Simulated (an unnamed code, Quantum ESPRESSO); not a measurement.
## KBr (Pm-3m): what goes wrong in a phonon run

What do faulty inputs do to a phonon run on KBr (Pm-3m)?

Program: Quantum ESPRESSO 7.5. Level of theory: DFT LDA, scalar-relativistic, plane waves, JTH PAW pseudopotentials. Results are calculated unless marked as measured.

This is a report of a sequence of runs, with most program output left out.

## 1. Starting point

Symmetry: Pm-3m, No. 221, cubic system. Conventional cell: a = 3.833 Å, b = 3.833 Å, c = 3.833 Å, α = 90.00°, β = 90.00°, γ = 90.00°. Nearest to K lie 8 Br at 3.32 Å. Nearest to Br lie 8 K at 3.32 Å. Farther neighbours and most contacts between anions are not listed.

## 2. Self-consistent run for the response

Perturbation theory inherits every error of the wavefunctions, so the threshold is set near the limit of the arithmetic. With a gap, occupations are fixed, which also allows the response to an electric field.

The input, scf.in:

```
&CONTROL
  calculation = 'scf'
  prefix      = 'x'
  outdir      = './tmp'
  pseudo_dir  = './pseudo'
  tprnfor     = .true.
  tstress     = .true.
/
&SYSTEM
  ibrav       = 0
  nat         = 2
  ntyp        = 2
  ecutwfc     = 40.0
  ecutrho     = 200.0
  occupations = 'fixed'
  nbnd        = 10
/
&ELECTRONS
  conv_thr         = 1.0d-12
  mixing_beta      = 0.7
  electron_maxstep = 100
/
ATOMIC_SPECIES
 K      39.0983  K.upf
 Br     79.9040  Br.upf
CELL_PARAMETERS angstrom
     3.832695647    0.000000000    0.000000000
     0.000000000    3.832695647    0.000000000
     0.000000000    0.000000000    3.832695647
ATOMIC_POSITIONS crystal
 K      0.000000000   0.000000000   0.000000000
 Br     0.500000000   0.500000000   0.500000000
K_POINTS automatic
 6 6 6 0 0 0
```

Launch:

```sh
OMP_NUM_THREADS=1 mpirun -n 4 pw.x -nk 4 -in scf.in > scf.out
```

Wall time 3.5 s (4 MPI ranks of Arm Neoverse V2, shared host); 14 s of CPU time.

This step gave:

```yaml
volume_per_atom: 28.15 Å³
pressure: 0.01 GPa
gap_on_the_k_mesh: 4.010 eV
```

The cell stands at 0.01 GPa, close enough for phonons.

## 3. Linear response on the mesh

Linear response treats each wavevector in the unit cell, with no supercell; the 2×2×2 mesh fixes the range of the force constants to be had.

The input, ph.in:

```
phonons
&INPUTPH
  prefix = 'x'
  outdir = './tmp'
  fildyn = 'x.dyn'
  tr2_ph = 1.0d-18
  epsil  = .true.
  ldisp  = .true.
  nq1    = 2
  nq2    = 2
  nq3    = 2
/
```

Launch:

```sh
OMP_NUM_THREADS=1 mpirun -n 4 ph.x -nk 4 -in ph.in > ph.out
```

The job ended after 1.8 min (4 MPI ranks).

Numbers from this step:

- miss of the charge sum rule: 0.007100 e
- largest acoustic frequency at the zone centre before the sum rule: 1.48 cm⁻¹
- highest optical zone-centre mode (no LO-TO term): 106.3 cm⁻¹
- lowest optical zone-centre mode: 106.3 cm⁻¹
- mean high-frequency dielectric constant: 3.147
- largest Born charge in size (third of the trace): 1.203 e
- lowest mode on the q mesh (acoustic ones at the zone centre apart): 49.35 cm⁻¹

Frequencies (cm⁻¹) at each irreducible wavevector; negative means imaginary. Frequencies by wavevector:

```
 q (fractions)  star  mode 1  mode 2  mode 3  mode 4  mode 5  mode 6
         0 0 0     1    1.48    1.48    1.48   106.3   106.3   106.3
      0 0 -0.5     3   57.79   57.79   81.49   81.49   110.6     157
   0 -0.5 -0.5     3   49.35   76.23   85.53   85.53   130.3   130.3
-0.5 -0.5 -0.5     1   96.48   96.48   96.48   117.7   117.7   117.7
```

Optical modes; normalised displacements of the dynamical-matrix file. The modes at Γ (shares of kinetic energy by element, %):

```
mode  frequency (cm⁻¹)  symmetry  K %  Br %
   1             106.3       T1u   67    33
   2             106.3       T1u   67    33
   3             106.3       T1u   67    33
```

Displacements in mode 1 (106.3 cm⁻¹), the largest set to 1:
```
K1   0.00  0.00 -1.00
Br2  0.00  0.00  0.49
```

Born charge (rows field, columns displacement), before the sum rule (e), principal values of the symmetric part by kind of site:

```
atom  atoms with these values    low  middle   high   mean
  K1                        1   1.20    1.20   1.20   1.20
 Br2                        1  -1.20   -1.20  -1.20  -1.20
```

In full for Br2:

```
-1.20  0.00  0.00
 0.00 -1.20  0.00
 0.00  0.00 -1.20
```

High-frequency dielectric tensor:

```
3.15 0.00 0.00
0.00 3.15 0.00
0.00 0.00 3.15
```

The acoustic modes at Γ come out as far as 1.5 cm⁻¹ from zero, where they should vanish, a small numerical error; the Born charges miss their sum rule by 0.0071 e, which is good.

## 4. Linear response at Γ: too few response iterations

A fault is put into the input on purpose.

It starts from a fresh copy of the ground state of step 2.

The input, ph.in:

```
phonons
&INPUTPH
  prefix   = 'x'
  outdir   = './tmp'
  fildyn   = 'b.dyn'
  tr2_ph   = 1.0d-18
  epsil    = .true.
  niter_ph = 3
/
0.000000000 0.000000000 0.000000000
```

It took 5.6 s on 4 MPI ranks.

The run ended with an error.

The fault: too few response iterations.

The loop was cut before tr2_ph was met; niter_ph has to be raised, or the run recovered.

## 5. Ground state: a cutoff typed in eV

Changes to scf.in since step 2:

```diff
@@ -12,4 +12,4 @@
   ntyp        = 2
-  ecutwfc     = 40.0
-  ecutrho     = 200.0
+  ecutwfc     = 544
+  ecutrho     = 2720.0
   occupations = 'fixed'
@@ -18,5 +18,5 @@
 &ELECTRONS
-  conv_thr         = 1.0d-12
+  conv_thr         = 1.0d-10
   mixing_beta      = 0.7
-  electron_maxstep = 100
+  electron_maxstep = 60
 /
```

Launch:

```sh
OMP_NUM_THREADS=1 mpirun -n 4 pw.x -nk 4 -in scf.in > scf.out
```

Run time: 90 s. Hardware: 4 MPI ranks.

The estimated accuracy by cycle runs 5e-01, 1e-01, 2e-03, ..., 2e-06, 1e-07, 1e-07 eV.

The run was cut off at its time limit.

The fault: a cutoff typed in eV.

pw.x reads Rydberg, so the basis is 13.6 times higher in energy and about 50 times larger than meant.

## 6. Outcome

| Quantity | Value |
| --- | --- |
| Too few response iterations (ph.x) | stopped with an error |
| A cutoff typed in eV (pw.x) | cut off at the time limit |

What this shows: With too few response iterations the run ends without a converged result. With a cutoff typed in eV the run met its time limit without a result.

[Host names and launcher messages were left out of these logs when they were recorded.]

[Logs are printed without paths, hosts, clocks, repeated set-up lines and the standing remarks that a program may print on its own settings, such as how far it seeks lower states.]

[Hosts, paths, dates, database ids (printed as entryN), source tags and the programs' standing remarks are cut or masked in the printed files.]
